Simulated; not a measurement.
# Charge state −1 of C_P in AlP (F-43m), part 2 of 2

Wanted: the geometry of C_P at charge −1 in AlP (F-43m), and the states that it brings. We take a cell of 64 host atoms with 1 P taken out and 1 C put in.

Plane-wave PAW DFT, PBE; relaxation and single points of a defect supercell at fixed charge in a uniform background.

So far: The structure; Relaxation, PBE.

### Step 3. Single point on the relaxed structure

Level of this step: plane-wave PAW DFT, PBE; single point of a charged defect supercell on the structure relaxed with PBE.

This run also reports how far each state near the gap is spread.

File qm1.point/input.yaml:

```yaml
crystal:
  checkpoint: "../qm1.relax_smeared.run"
  host: checkpoint
total_charge: -1
basis:
  ecutwfc: 420
  xc_grid: 2
hamiltonian:
  xc: pbe
kpoints:
  mp_grid: { grid: [1, 1, 1] }
scf:
  occupations: { method: fermi_dirac, width: 0.01 }
  max_iter: 60
output:
  forces: true
  eigenvalues: true
  charged_corrections:
    epsilon: 8.12
    static_epsilon: 10.38
    defect_position: [0.375, 0.375, 0.375]
  eigenstates: { localisation: true }
  populations: true
  band_densities: [{ bands: [v1, v1] }, { bands: [c1, c1] }]
  write_density: true
  write_potential: true
  volumetric_format: npy
  elf: true
checkpoint:
  read: "../qm1.relax_smeared.run"
  write: "../qm1.point.run"
  compress: false
  write_wavefunctions: false
  write_every: 100000
```

Launch:

```console
dft run input.yaml --threads 4 --pin off --max-ram 7536MiB --backend cpu --events-out ev --progress --plain --runs-dir out
```

Numbers of over 12 decimals in the logs are rounded to 6 here.

Log:

```text
[...]
crystal.checkpoint: the structure is that of <dir>, a `relax` run, at its step 5: its result, under pbe at a charge of -1 e; 64 atoms read, 0 with a starting moment; crystal.structure_sha256 for this input is
[...]
Crystal: 64 atoms, lattice volume = 1336.253 Å³
Basis set: ecut = 420 eV, 26001 PW (Γ), exchange–correlation on 150×150×150 points (8 copies of the dense FFT grid, shifted against one another)
Bands: 192, of which v1, the nominal top of the filled ones, is band 128 counted from 1 (127 counted from 0)
Symmetry: 1 space group operations
[...]
k-points: 1
[...]
Stability of the state it starts from, as read at its close in the unpolarized treatment: not read negative (Ritz values of 1 − χ₀K, real part plus size of imaginary part, from 1.1 to 1.4, by its mixing steps under no symmetry)
[...]
SCF iter   1: F=—  HF=-40906.742145 eV  |F-HF|=—  |Δ(HF+E_count)|=         —  Δρ=9.57e-7  dr2=1.80e-8  ethr=2.23e-11  ⟨swp⟩=6.0  Hψ=456  notcnv=0
[...]
SCF iter   2: F=-40906.742145 eV  HF=-40906.742145 eV  |F-HF|=7.28e-9  |Δ(HF+E_count)|=   9.05e-9  Δρ=6.03e-7  dr2=6.93e-9  ethr=7.04e-12  ⟨swp⟩=8.0  Hψ=927  notcnv=0
SCF 1 converged in 2 iterations: F = -40906.742145 eV  dr2 = 6.93e-9
[...]
SCF converged after 2 iterations
Free energy (F): -40906.742145 eV
[...]
Internal energy: -40906.742145 eV  (E = F + TS)
E sigma→0 (E₀):  -40906.742145 eV
Fermi energy:    5.565181 eV
[...]
--- Forces (eV/Å), atoms counted from 1 ---
  atom   1  Al    -0.00002878     0.00000080    -0.00075161
  atom   2  Al    -0.00035673     0.00023249     0.00085618
  [... 2 atoms left out ...]
  atom   5  P     -0.00086851     0.00104117     0.00073276
  [... 2 atoms left out ...]
  atom   8  C      0.00003307     0.00033705     0.00049584
  [... 3 atoms left out ...]
  atom  12  Al    -0.00060441     0.00076165     0.00133888
  [... 1 atom left out ...]
  atom  14  P     -0.00133158     0.00052922     0.00093527
  atom  15  P     -0.00068555     0.00044390     0.00029045
  [... 3 atoms left out ...]
  atom  19  Al    -0.00017011     0.00039689    -0.00038015
  [... 1 atom left out ...]
  atom  21  P     -0.00053658    -0.00057828    -0.00076131
  [... 9 atoms left out ...]
  atom  31  P      0.00140570     0.00155613    -0.00095353
  [... 2 atoms left out ...]
  atom  34  Al     0.00055930     0.00085518     0.00058442
  [... 22 atoms left out ...]
  atom  57  Al    -0.00052210     0.00034973    -0.00071836
  [... 7 atoms left out ...]
  max |Σ_I F_I| component: 1.10e-5 eV/Å
--- Charged-cell corrections in eV (Makov–Payne, q = -1.000 e, ε = 8.120 of the electrons, 10.380 with the ions) ---
[...]
E_corr1          = +0.228406  (monopole, q²α_M/2εL)
  F Makov-Payne    = n/a  (the rows are of the electrons' constant alone; dft place-levels tells what screens the charge)
[...]
--- Band table (eV) ---
[...]
--- Löwdin populations: 64 sites ---
  site symbol       q [e]
     0     Al      2.5982
     1     Al      2.6078
  [... 2 atoms left out ...]
     4      P      5.3660
  [... 2 atoms left out ...]
     7      C      5.1037
  [... 3 atoms left out ...]
    11     Al      2.4645
  [... 1 atom left out ...]
    13      P      5.3660
    14      P      5.3660
  [... 3 atoms left out ...]
    18     Al      2.4645
  [... 1 atom left out ...]
    20      P      5.3660
  [... 9 atoms left out ...]
    30      P      5.3660
  [... 2 atoms left out ...]
    33     Al      2.4646
  [... 22 atoms left out ...]
    56     Al      2.4646
  [... 7 atoms left out ...]
  spilling = 0.007222 (of n_electrons = 256.000000)
--- Band densities, each state counted as filled ---
  window                                       electrons  max residual (eV)  cut levels
  bands: [v1, v1]                               2.000000             1.7e-9           1
  bands: [c1, c1]                               2.000000             2.8e-5           1
```

Elapsed: 4.1 s, on 4 threads of Intel Xeon Platinum 8559C (Emerald Rapids), shared host; peak memory 1.2 GiB; 13 s of CPU time.

From eigenstates.tsv, first k-point; energies on the run's zero. The participation number counts the atoms that a state is spread over, of 64; bands count from 0.

```tsv
spin	band	energy (eV)	occupation	participation	largest share on	share
both	122	4.115	2.00	24.5	P23	0.10
both	123	4.137	2.00	28.5	P46	0.07
both	124	4.137	2.00	28.5	P15	0.06
both	125	4.796	2.00	48.5	P5	0.03
both	126	4.796	2.00	48.5	P21	0.03
both	127	4.796	2.00	48.5	P7	0.03
both	128	6.330	0.00	58.8	Al12	0.02
both	129	6.331	0.00	58.8	Al12	0.02
both	130	6.421	0.00	58.9	Al9	0.02
both	131	7.235	0.00	60.4	Al36	0.03
both	132	7.235	0.00	61.7	Al9	0.02
```

Under PBE at the zone centre alone, the highest filled state is spread over 48 of 64 atoms, and the lowest empty one, 1.53 eV above it, is spread over 59 of 64 atoms.

Valence electrons by atom (Löwdin), nearest atoms first, with the excess over far atoms of the same element, which can also hold differences between inequivalent host sites (the log counts sites from 0):

```tsv
atom	distance from the centre (Å)	electrons	excess
C8	0.01	5.104	-
Al12	2.02	2.465	-0.135
Al57	2.02	2.465	-0.135
Al19	2.02	2.465	-0.135
Al34	2.03	2.465	-0.135
P14	3.81	5.366	0.002
P15	3.81	5.366	0.002
P5	3.81	5.366	0.002
```

Smooth density of the highest filled band in the ac plane at fractional y = 0.375, through the centre, with atoms of P and C within 0.45 Å of it.

Values in units of 1e-2 Å⁻³, 13 rows by 16 columns, each cell a mean:
```
0.0 0.0 0.0 0.0 0.2 0.5 0.6 0.3 0.0 0.0 0.0 0.0 0.1 0.4 0.4 0.2
0.1 0.0 0.0 0.0 0.4 0.6 0.4 0.5 0.1 0.0 0.0 0.0 0.3 0.4 0.3 0.4
0.0 0.0 0.0 0.0 0.2 0.5 0.6 0.3 0.0 0.0 0.0 0.0 0.1 0.4 0.4 0.2
0.1 0.2 0.3 0.2 0.0 0.1 0.1 0.0 0.1 0.3 0.3 0.1 0.0 0.1 0.1 0.0
0.3 0.5 0.4 0.5 0.1 0.0 0.0 0.1 0.4 0.6 0.4 0.4 0.1 0.0 0.0 0.0
0.2 0.6 0.6 0.4 0.1 0.0 0.0 0.0 0.3 0.6 0.6 0.4 0.1 0.0 0.0 0.0
0.0 0.2 0.2 0.1 0.0 0.2 0.2 0.1 0.1 0.2 0.2 0.1 0.1 0.2 0.3 0.1
0.1 0.0 0.0 0.0 0.2 1.1 1.4 0.4 0.1 0.0 0.0 0.0 0.3 0.6 0.6 0.5
0.1 0.0 0.0 0.0 0.3 1.1 1.4 0.4 0.1 0.0 0.0 0.0 0.4 0.6 0.5 0.5
0.0 0.1 0.2 0.1 0.1 0.2 0.2 0.1 0.1 0.2 0.2 0.1 0.1 0.2 0.3 0.1
0.2 0.6 0.6 0.4 0.1 0.0 0.0 0.0 0.3 0.6 0.6 0.4 0.1 0.0 0.0 0.0
0.3 0.5 0.4 0.5 0.1 0.0 0.0 0.1 0.4 0.6 0.4 0.4 0.1 0.0 0.0 0.0
0.1 0.3 0.4 0.2 0.0 0.1 0.1 0.0 0.1 0.3 0.3 0.1 0.0 0.0 0.1 0.0
```
Columns run along a (11.0 Å), rows up along c (11.0 Å). Atoms in or near the plane, at fractional coordinates: P at (0.13, 0.13), C at (0.38, 0.37), P at (0.13, 0.62), P at (0.38, 0.87), P at (0.62, 0.13), P at (0.88, 0.37), P at (0.62, 0.62), P at (0.88, 0.87).

Smooth density of the lowest empty band in the ac plane at fractional y = 0.375, through the centre, with atoms of P and C within 0.45 Å of it.

Ten steps, logarithmic in the rise over the least value, from '0' (0.06 × 1e-3 Å⁻³) to '9' (5.42 × 1e-3 Å⁻³), each cell a mean:
```
7889988766788766788998876678766
8999999876576567899999987556557
8999999987633678999999988742578
8999999887554678999999987644467
8899998876677667899999876567656
6788887666788766678888766788876
6457764468899876447775468899987
7447764678999987546764578999998
8776467789999998776467789999999
7776567789999998776567789999998
6347763589999997536774478999998
5467875568999886567876457889887
6788998766777766789988766678766
8899999875444468999999887566667
8999999986300468999999988742578
8999999986311368999999987644577
7899999875566557899998876577656
6678887667888776778887666788876
5357764578999987447774367899987
7557765689999998656775578999998
8775367889999998776367789999999
7666666789999998766666689999998
6347762578999987436763478999998
6567876567888876567876567889887
```
Columns run along a (11.0 Å), rows up along c (11.0 Å). Atoms in or near the plane, at fractional coordinates: P at (0.13, 0.13), C at (0.38, 0.37), P at (0.13, 0.62), P at (0.38, 0.87), P at (0.62, 0.13), P at (0.88, 0.37), P at (0.62, 0.62), P at (0.88, 0.87).

ELF in the ac plane at fractional y = 0.375, through the centre, with atoms of P and C within 0.45 Å of it. It is the smooth field of the valence electrons, not physical close to the nuclei.

Ten even steps from '_' (0.02) to '@' (0.85), each cell a mean:
```
--::::::--::::::++%%@@@@@@@@##==::::::--::::::==##@@@@@@@@%%##
++::________..==%%@@@@****@@@@##--..________::**@@@@##**%%@@%%
**::________..++%%@@==____**@@%%==..________--##@@%%..__::%%@@
**::________..==%%@@**..::##@@%%==..________--**@@%%--..==@@@@
++::..........--##@@@@%%%%@@@@**--..........::++%%@@@@%%@@@@%%
----====++==----==**%%%%%%##**----====++==--::--++##%%%%%%##++
==**%%%%%%@@%%++--::::----::::--**%%@@%%%%%%**--::::------::::
**%%@@##**@@@@%%==..________..++%%@@%%**%%@@%%++::__________::
##@@##..__--@@%%++::________::**@@%%::__::%%%%**::__________--
##@@%%::__==@@@@**::________::**@@%%--__--%%@@**::__________--
**@@@@%%%%@@@@%%++::........::**@@@@@@%%@@@@%%++::..........::
--**%%%%%%%%%%**----==++++==--==**%%%%%%%%##++----==++++++==--
--::----====----==##%%%%%%%%**==----====--::::--##%%@@@@@@%%**
++..________..--##@@@@%%%%@@%%**--..________::**@@@@##**%%@@%%
**::________..==##@@##::--%%@@##--..________--##@@%%..__::%%@@
**::________..==##@@%%==++%%@@##--..________::**@@@@--..==@@@@
==..........::--**%%@@@@@@@@%%++::..........::++%%@@@@%%@@@@%%
----++******++==--++########++--==++****++==----++##%%%%%%##++
==##@@@@@@@@@@##==::::----::::==%%@@@@@@@@@@##==::::------::::
##@@@@**++%%@@@@**::________::**@@@@##++##@@@@**::__________::
##@@##..__--@@%%**::________::**@@%%::__..%%@@**--__________--
##@@%%--::**@@%%++..________::**@@@@++::==%%%%**::__________--
++%%@@@@%%@@@@##==............==%%@@@@%%@@@@%%++::..........::
--++########**==----++++++==----==########**==----==++++++==--
```
Columns run along a (11.0 Å), rows up along c (11.0 Å). Atoms in or near the plane, at fractional coordinates: P at (0.13, 0.13), C at (0.38, 0.37), P at (0.13, 0.62), P at (0.38, 0.87), P at (0.62, 0.13), P at (0.88, 0.37), P at (0.62, 0.62), P at (0.88, 0.87).

From the caveats of place-levels on the PBE run of this state at the zone centre alone, each cut to its opening words:

- charge −1: it parts from the run at its places by a charge that spreads by about 4.6 Å along one vector (1.9 Å or more is wide), by its potential at epsilon 8.12, taken [...]
- charge −1: its only k-point is the zone centre, where a defect's energies can be off by tenths of an eV or more

### Step 4. Outcome

```yaml
charge: −1
total_moment: none, the run has no spin polarisation
energy_gained_in_the_first_finished_relaxation_of_this_state_as_set_up: 3.31 eV, from the randomly displaced start
largest_displacement_from_the_ideal_sites: 0.36 Å
neighbours_of_c8: Al 2.02, Al 2.02, Al 2.02, Al 2.02, P 3.82, P 3.82, P 3.82, P 3.82, P 3.82, P 3.82, P 3.82, P 3.82, P 3.82, P 3.82 Å
move_of_c8_off_its_site: 0.00 Å
highest_filled_state_at_the_first_k_point: spread over 48 of 64 atoms
lowest_empty_state_at_the_first_k_point: 1.53 eV above it, spread over 59 of 64 atoms
```

**Reading.** At charge −1 the cell relaxes by 3.31 eV from its start (a figure that depends in part on that start) in its first finished relaxation; after the last one (PBE) atoms stand up to 0.36 Å from the ideal sites; at the first k-point the highest filled state is spread over 48 of 64 atoms and the lowest empty one lies 1.53 eV above it. place-levels (PBE) holds charge −1 at 0 μB. The energy fell by 3.315 eV from the randomly displaced start; against the sites as typed, Al12 ends farthest off, by 0.36 Å, once the mean shift is taken out. Against a neutral run at the same places, place-levels reads the difference in charge as wide (4.61 Å where it is widest against the cell, wide from 1.91 Å); the carrier so read can be that of either run. Keep in mind: sampling at the zone centre alone can move energies of charged and open-shell states by tenths of an eV or more in cells of this size; PBE makes the gap too small and tends to spread out bound carriers.

[Logs are printed without paths, hosts, clocks, repeated set-up lines and the standing remarks that a program may print on its own settings, such as how far it seeks lower states.]

[Hosts, paths, dates, database ids (printed as entryN), source tags and the programs' standing remarks are cut or masked in the printed files.]

[A defect's name tells the site on which it was built; relaxed atoms can leave that site.]

[For some hosts the program warned that the k-mesh of the response run may be too coarse for force constants and the static dielectric constant; such warnings are not shown here.]
